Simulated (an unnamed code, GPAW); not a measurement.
**Accuracy in the optics of SnS2 (model structure)**

How far do the settings move the optical read-outs of SnS2 (model structure)? The cell was made here by substitution or stacking, whether or not such a phase is known. The cell is first relaxed with the unnamed code.

Main program and level: GPAW 26.7.0; DFT, PBE, plane-wave PAW (GPAW data sets), scalar-relativistic, RPA, optical limit.

## (1) The structure

The cell holds 3 atoms: 1 Sn and 2 S. Its edges and angles: a = 3.238 Å, b = 3.238 Å, c = 29.204 Å, α = 90.0°, β = 90.0°, γ = 120.0°. All Ti replaced by Sn in a single layer of TiS2. Vacuum lies along c. The height across the vacuum is the one that the program set for its solve, not the one typed.

## (2) Relaxation

The structure was built or cut out here, so it is relaxed before any spectrum is computed.

This step: DFT, PBE, plane-wave PAW, default files, scalar-relativistic, relaxation (unnamed code).

Input file input.yaml:

```yaml
crystal:
  lattice:
    - [3.2377113504, 2.9e-09, 0.0]
    - [-1.6188556777, 2.8039402782, 0.0]
    - [0.0, 0.0, 18.8475]
  atoms:
    - { symbol: Sn, position: [0.0, 0.0, 0.5] }
    - { symbol: S, position: [0.3333333333, 0.6666666667, 0.42831817] }
    - { symbol: S, position: [0.6666666667, 0.3333333333, 0.57168183] }
  periodic: [true, true, false]
kpoints:
  mp_grid: { grid: [8, 8, 1] }
scf:
  occupations: { method: fermi_dirac, width: 0.05 }
hamiltonian:
  xc: pbe
output:
  forces: true
  stress: true
relax:
  f_tol: 0.02
  max_steps: 50
  cell: {}
```

Run with:

```sh
> dft run input.yaml --threads 1 --pin off --max-ram 4096MiB --backend cpu --events-out ev --progress --plain --runs-dir out
```

Numbers of over 12 decimals in the logs are rounded to 6 here.

Output:

```text
[...]
F+E_penalty+E_count = -7829.47740390 eV   max|allowed force component| = 7.338e-4 eV/Å   (the final SCF, on the basis selected at the relaxed cell)
  cell:  # Å, volume = 346.3809 Å³
    - [3.700750, 3.307169508867797e-9, 0]
    - [-1.850375, 3.204944, 0]
    - [0, 0, 29.204093]
  atoms:
    - { symbol: Sn, position: [0, 0, 0.322686] }
    - { symbol: S, position: [0.333333, 0.666667, 0.272055] }
    - { symbol: S, position: [0.666667, 0.333333, 0.373317] }
[key lines of the parts left out:]
SCF converged after 6 iterations
Free energy (F): -7829.477404 eV
Fermi energy:    -6.016009 eV
P = ½ c Tr σ = 0.0149 N/m
```

Run time: 30 s. Hardware: 1 thread of Arm Neoverse V1, shared host; peak memory 0.47 GiB.

With the open boundary the program solves in a cell lengthened to 29.2 Å along the normal; volumes below are of that cell.

Relaxation path:

| step | energy less that of the first step (eV) | largest force component (eV/Å) | volume (Å³) |
| --- | --- | --- | --- |
| 1 | 0.0000 | 5.7239 | 265.12 |
| 2 | -1.9871 | 0.8941 | 279.77 |
| 3 | -2.6174 | 0.5770 | 307.25 |
| 4 | -2.8669 | 0.1541 | 334.05 |
| 5 | -2.8869 | 0.0295 | 343.52 |
| 6 | -2.8874 | 0.0065 | 345.50 |
| 7* | -2.9003 | 0.0142 | 345.50 |
| 8 | -2.9004 | 0.0007 | 346.38 |
| 9* | -2.9004 | 0.0007 | 346.38 |

Relaxation steps marked * repeat the geometry before them on a plane-wave basis chosen anew for their cell, so energy and pressure can jump there.

Forces are held to the 12 operations that the run works with; a distortion that breaks them can't arise in this run.

| cell as run | before | after | change |
| --- | --- | --- | --- |
| a (Å) | 3.238 | 3.701 | +14.3 % |
| b (Å) | 3.238 | 3.701 | +14.3 % |

The atoms that moved most (Å, along periodic axes as changes of fractional coordinates times the final cell, across vacuum about the mean position):

| atom | dx | dy | dz | length |
| --- | --- | --- | --- | --- |
| S2 | 0.000 | 0.000 | -0.128 | 0.128 |
| S3 | 0.000 | 0.000 | 0.128 | 0.128 |

Final coordinates:

```xyz
3
Lattice="3.7008 0.0000 0.0000 -1.8504 3.2049 0.0000 0.0000 0.0000 29.2041" Properties=species:S:1:pos:R:3
Sn    0.0000    0.0000    9.4237
S     0.0000    2.1366    7.9451
S     1.8504    1.0683   10.9024
```

The relaxation ends with a largest force component of 7.3e-4 eV/Å.

## (3) Ground state

First the ground state: is it a metal or has it a gap?

This step: DFT, PBE, plane-wave PAW (GPAW data sets), scalar-relativistic, ground state (GPAW 26.7.0).

The cell differs from the one that the last finished run ended in (c 29.204 → 18.848 Å).

Input file gs.py:

```python
from ase import Atoms
from ase.dft.bandgap import bandgap
from gpaw import GPAW, PW, FermiDirac

atoms = Atoms(['Sn', 'S', 'S'],
              cell=[[3.700750189009, 0.000000003324, 0.000000000000],
                    [-1.850375097384, 3.204943675080, 0.000000000000],
                    [0.000000000000, 0.000000000000, 18.847500000000]],
              scaled_positions=[[0.000000000000, 1.000000000000, 0.500000000000],
                                [0.333333333333, 0.666666666667, 0.421547747600],
                                [0.666666666667, 0.333333333333, 0.578452252400]],
              pbc=[True, True, False])
atoms.calc = GPAW(mode=PW(450), xc='PBE', kpts={'size': (7, 7, 1), 'gamma': True},
                  occupations=FermiDirac(0.05), maxiter=150, txt='gs.txt')
print('energy (eV)', atoms.get_potential_energy())
print('Fermi level (eV)', atoms.calc.get_fermi_level())
print('valence electrons', atoms.calc.get_number_of_electrons())
print('gap (eV)', bandgap(atoms.calc, output=None)[0])
print('direct gap (eV)', bandgap(atoms.calc, direct=True, output=None)[0])
atoms.calc.write('gs.gpw')
```

Run with:

```sh
> OMP_NUM_THREADS=1 python gs.py
```

Output:

```text
__  _  _
 | _ |_)|_||  |
 |__||  | ||/\| - 26.7.0

Versions:
  Python: 3.12.14
  ASE:    3.29.0
  Numpy:  2.5.5
  Scipy:  1.18.1
  Libxc:  7.0.0

Input parameters:
  mode=PW(ecut=450.000000),
  kpts=MonkhorstPack(size=(7, 7, 1), gamma=True),
  maxiter=150,
  occupations=Occupations(name='fermi-dirac', width=0.05, fixmagmom=False),
  xc=XC(name='PBE')

Diagonalizing LCAO Hamiltonian
Converting LCAO to pw mode

[...]
|         15 |         2.001 |     0.000 |
|         16 |         2.001 |     0.000 |

Gap: 1.673 eV
Transition (v -> c):
  (s=0, k=1, n=12, [0.14, 0.00, 0.00]) -> (s=0, k=5, n=13, [0.43, 0.00, 0.00])
Direct/indirect transitions are different
Direct gap: 1.890 eV
Transition at: (s=0, k=5, n=12, [0.43, 0.00, 0.00])
vacuum-level: 3.434  # V

--- standard output ---
energy (eV) -13.363374
Fermi level (eV) -2.550340
valence electrons 26.0
gap (eV) 1.673189
direct gap (eV) 1.889691
[key lines of the parts left out:]
Converged in 10 steps
Free energy:     -13.363374
dipole moment: (-6.146407, -10.645889, 0.000014)  # |e|*Ang
```

Numbers from this step:

- energy: -13.36 eV
- Fermi energy: -2.550 eV
- gap on the k-mesh: 1.673 eV
- direct gap on the mesh: 1.890 eV
- electrons: 26

There is a gap, 1.67 eV on this mesh (points off the mesh can give less), so no carriers' term is needed.

## (4) Bands for the response

The response needs many more empty bands than the density does.

This step: DFT, PBE, plane-wave PAW (GPAW data sets), scalar-relativistic, bands at fixed density (GPAW 26.7.0).

Input file nscf.py:

```python
from ase.dft.bandgap import bandgap
from gpaw import GPAW, FermiDirac

calc = GPAW('gs.gpw').fixed_density(kpts={'size': (17, 17, 1), 'gamma': True}, nbands=57, convergence={'bands': 51},
                                    occupations=FermiDirac(0.001), txt='nscf.txt')
print('gap (eV)', bandgap(calc, output=None)[0])
print('direct gap (eV)', bandgap(calc, direct=True, output=None)[0])
print('top band over the Fermi level (eV)', min(calc.get_eigenvalues(kpt=k)[50] for k in range(len(calc.get_ibz_k_points()))) - calc.get_fermi_level())
calc.write('full.gpw', mode='all')
```

Run with:

```sh
> OMP_NUM_THREADS=1 python nscf.py
```

Output:

```text
Diagonalizing LCAO Hamiltonian
Converting LCAO to pw mode
convergence criteria:
- Maximum integral of absolute [eigenst]ate change: 4e-08 eV^2 / valence electron
maximum number of iterations: 150

SCF iterations
|iter     |      energy | eigst |  dens |
|iter:   1||             | +3.54 |       |
|iter:   2||             | +2.15 |       |
|iter:   3||             | +1.25 |       |
[...]
|iter:  14||             | -6.88 |       |
|iter:  15||             | -7.27 |       |
|iter:  16||             | -7.63c|       |
SCF steps: 16
  __  _  _
 | _ |_)|_||  |
 |__||  | ||/\| - 26.7.0

Versions:
  Python: 3.12.14
  ASE:    3.29.0
  Numpy:  2.5.5
  Scipy:  1.18.1
  Libxc:  7.0.0

Input parameters:
  mode=PW(ecut=450.000000),
  convergence={'bands': 51},
  gpts=array([20, 20, 96]),
  kpts=MonkhorstPack(size=(17, 17, 1), gamma=True),
  maxiter=150,
  nbands=57,
  occupations=Occupations(name='fermi-dirac', width=0.001, fixmagmom=False),
  parallel={},
  xc=XC(name='PBE')

--- standard output ---
gap (eV) 1.600092
direct gap (eV) 1.826320
top band over the Fermi level (eV) 18.789629
```

Numbers from this step:

| Item | Value |
| --- | --- |
| gap on the k-mesh | 1.600 eV |
| direct gap on the mesh | 1.826 eV |

## (5) Dielectric function, RPA

Transitions between filled and empty bands, summed over the zone, give the optical response, so mesh, band count and broadening shape it.

The induced potential is part of this response.

This step: DFT, PBE, plane-wave PAW (GPAW data sets), scalar-relativistic, RPA, optical limit (GPAW 26.7.0).

Input file df.py:

```python
from gpaw.response.df import DielectricFunction

df = DielectricFunction('full.gpw', frequencies={'type': 'nonlinear', 'domega0': 0.03, 'omega2': 8},
                        ecut=50,
                        eta=0.1,
                        nbands=51,
                        truncation='2D',
                        txt='df.txt')
for direction in ['x', 'z']:
    df.get_polarizability(xc='RPA', direction=direction, filename=f'df_{direction}.csv')
```

Run with:

```sh
> OMP_NUM_THREADS=1 python df.py
```

Output:

```text
Using integrator: PointIntegrator
NonLinearFrequencyDescriptor(from 0.000 to 42.305 eV, 443 points)
Nonperiodic BCs:  [False False  True]
Using integrator: PointIntegrator
NonLinearFrequencyDescriptor(from 0.000 to 42.305 eV, 443 points)
Nonperiodic BCs:  [False False  True]

Calculating chi0 body with:
    Ground state adapter containing:
    Number of spins: 1
    Number of kpoints: 289
    Number of irreducible kpoints: 33
    Number of completely occupied states: 13
    Number of partially occupied states: 13

    Linear response parametrization:
    q_c: [0.0, 0.0, 0.0]
[...]
Calculating chi0 optical extensions with:
    Ground state adapter containing:
    Number of spins: 1
    Number of kpoints: 289
    Number of irreducible kpoints: 33
    Number of completely occupied states: 13
    Number of partially occupied states: 13

    Linear response parametrization:
    Number of frequency points: 443
    Planewave cutoff: 50.0
    Number of bands: 51
    Number of planewaves: 177
    Broadening (eta): 0.1
Integrating chi0 head and wings.

Symmetries of q_c:
    Direct symmetries (Uq -> q): 12
    Indirect symmetries (TUq -> q): 0
In total 12 allowed symmetries.

33 groups of equivalent kpoints. 88.581315% reduction.

Integral kind: spectral function wings
```

This step gave:

* static polarisability along x: 3.145 Å
* strongest absorbance peak: 5.275 eV
* peak absorbance: 18.96 %

The absorbance of the free sheet, E ∥ x has structure finer than the step of the table below, so its rows give means over 0.25 eV, whole bins alone (the curve runs from 0 to 15.0 eV). Peaks (eV: height): 4.068: 15.3, 5.270: 19.0, 7.097: 14.7, 8.959: 8.96.

Values under the direct gap are tails of Lorentzian lines. Table of absorbance of the free sheet, E ∥ x by photon energy; means over each step:

| photon energy (eV) | absorbance of the free sheet, E ∥ x (%) |
| --- | --- |
| 0.25 | 0.00137 |
| 0.50 | 0.00532 |
| 0.75 | 0.0125 |
| 1.00 | 0.0241 |
| 1.25 | 0.0427 |
| 1.50 | 0.0755 |
| 1.75 | 0.162 |
| 2.00 | 0.446 |
| 2.25 | 0.812 |
| 2.50 | 1.42 |
| 2.75 | 2.38 |
| 3.00 | 3.88 |
| 3.25 | 4.55 |
| 3.50 | 4.61 |
| 3.75 | 8.33 |
| 4.00 | 13.7 |
| 4.25 | 11.9 |
| 4.50 | 10.6 |
| 4.75 | 12.2 |
| 5.00 | 15.9 |
| 5.25 | 17.6 |
| 5.50 | 14.0 |
| 5.75 | 11.9 |
| 6.00 | 13.1 |
| 6.25 | 10.4 |
| 6.50 | 12.7 |
| 6.75 | 14.0 |
| 7.00 | 14.1 |
| 7.25 | 11.8 |
| 7.50 | 9.06 |
| 7.75 | 7.24 |
| 8.00 | 6.27 |
| 8.25 | 5.90 |
| 8.50 | 5.73 |
| 8.75 | 7.32 |
| 9.00 | 8.73 |
| 9.25 | 8.54 |
| 9.50 | 8.08 |
| 9.75 | 7.70 |
| 10.00 | 7.44 |
| 10.25 | 7.41 |
| 10.50 | 5.60 |
| 10.75 | 4.85 |
| 11.00 | 5.20 |
| 11.25 | 4.51 |
| 11.50 | 4.65 |
| 11.75 | 4.48 |
| 12.00 | 4.35 |
| 12.25 | 4.09 |
| 12.50 | 4.02 |
| 12.75 | 3.96 |
| 13.00 | 3.93 |
| 13.25 | 3.74 |
| 13.50 | 3.47 |
| 13.75 | 3.24 |
| 14.00 | 3.52 |
| 14.25 | 3.85 |
| 14.50 | 3.67 |
| 14.75 | 3.37 |

## (6) Fewer bands

Transitions reach only as high as the empty bands summed, and the bands left out also lower the static response.

Changes to df.py since step 5:

```diff
@@ -5,6 +5,6 @@
                         eta=0.1,
-                        nbands=51,
+                        nbands=25,
                         truncation='2D',
                         txt='df.txt')
-for direction in ['x', 'z']:
+for direction in ['x']:
     df.get_polarizability(xc='RPA', direction=direction, filename=f'df_{direction}.csv')
```

Run with:

```sh
> OMP_NUM_THREADS=1 python df.py
```

Output:

```text
Using integrator: PointIntegrator
NonLinearFrequencyDescriptor(from 0.000 to 32.757 eV, 406 points)
Nonperiodic BCs:  [False False  True]
Using integrator: PointIntegrator
NonLinearFrequencyDescriptor(from 0.000 to 32.757 eV, 406 points)
Nonperiodic BCs:  [False False  True]

Calculating chi0 body with:
    Ground state adapter containing:
    Number of spins: 1
    Number of kpoints: 289
    Number of irreducible kpoints: 33
    Number of completely occupied states: 13
    Number of partially occupied states: 13

    Linear response parametrization:
    q_c: [0.0, 0.0, 0.0]
[...]
Calculating chi0 optical extensions with:
    Ground state adapter containing:
    Number of spins: 1
    Number of kpoints: 289
    Number of irreducible kpoints: 33
    Number of completely occupied states: 13
    Number of partially occupied states: 13

    Linear response parametrization:
    Number of frequency points: 406
    Planewave cutoff: 50.0
    Number of bands: 25
    Number of planewaves: 177
    Broadening (eta): 0.1
Integrating chi0 head and wings.

Symmetries of q_c:
    Direct symmetries (Uq -> q): 12
    Indirect symmetries (TUq -> q): 0
In total 12 allowed symmetries.

33 groups of equivalent kpoints. 88.581315% reduction.

Integral kind: spectral function wings
```

Read-outs, printed or worked out from the files:

- static polarisability along x: 3.107 Å
- peak absorbance: 18.78 %

The runs together. The absorbance of the free sheet by photon energy; read off at these points:

| photon energy (eV) | base run (%) | fewer bands (%) |
| --- | --- | --- |
| 0.250 | 0.00126 | 0.00125 |
| 0.500 | 0.00518 | 0.00515 |
| 0.750 | 0.0123 | 0.0122 |
| 1.000 | 0.0238 | 0.0237 |
| 1.250 | 0.0422 | 0.0419 |
| 1.500 | 0.0741 | 0.0736 |
| 1.750 | 0.153 | 0.152 |
| 2.000 | 0.426 | 0.424 |
| 2.250 | 0.760 | 0.757 |
| 2.500 | 1.41 | 1.40 |
| 2.750 | 2.52 | 2.51 |
| 3.000 | 4.01 | 3.98 |
| 3.250 | 4.46 | 4.43 |
| 3.500 | 4.27 | 4.23 |
| 3.750 | 8.28 | 8.15 |
| 4.000 | 14.1 | 14.0 |
| 4.068 | 15.3 | 15.1 |
| 4.250 | 11.5 | 11.4 |
| 4.500 | 10.3 | 10.2 |
| 4.750 | 12.0 | 11.9 |
| 5.000 | 16.4 | 16.2 |
| 5.250 | 18.5 | 18.3 |
| 5.500 | 14.0 | 13.8 |
| 5.750 | 11.5 | - |
| 5.918 | 13.6 | - |
| 6.000 | 13.4 | - |
| 6.250 | 9.62 | - |
| 6.500 | 13.0 | - |
| 6.750 | 14.3 | - |
| 7.000 | 14.0 | - |
| 7.097 | 14.7 | - |
| 7.250 | 11.7 | - |
| 7.500 | 9.23 | - |
| 7.750 | 7.09 | - |
| 8.000 | 6.22 | - |
| 8.250 | 6.02 | - |
| 8.500 | 5.59 | - |
| 8.750 | 7.33 | - |
| 8.959 | 8.96 | - |
| 9.000 | 8.95 | - |
| 9.250 | 8.50 | - |
| 9.500 | 7.95 | - |
| 9.750 | 7.85 | - |
| 10.000 | 7.45 | - |
| 10.250 | 7.57 | - |
| 10.500 | 5.49 | - |
| 10.750 | 4.77 | - |
| 11.000 | 5.44 | - |
| 11.250 | 4.39 | - |
| 11.500 | 4.75 | - |
| 11.750 | 4.51 | - |
| 12.000 | 4.35 | - |
| 12.250 | 4.03 | - |
| 12.500 | 4.00 | - |
| 12.750 | 3.89 | - |
| 13.000 | 3.94 | - |
| 13.250 | 3.77 | - |
| 13.500 | 3.46 | - |
| 13.750 | 3.21 | - |
| 14.000 | 3.53 | - |
| 14.250 | 3.89 | - |
| 14.500 | 3.69 | - |
| 14.750 | 3.32 | - |

The static polarisability goes from 3.14 to 3.11 Å.

[end of part 1 of 2]

[Machine, clock and banner lines and Python warnings are left out of the logs.]

[Logs are printed without paths, hosts, clocks, repeated set-up lines and the standing remarks that a program may print on its own settings, such as how far it seeks lower states.]

[Hosts, paths, dates, database ids (printed as entryN), source tags and the programs' standing remarks are cut or masked in the printed files.]
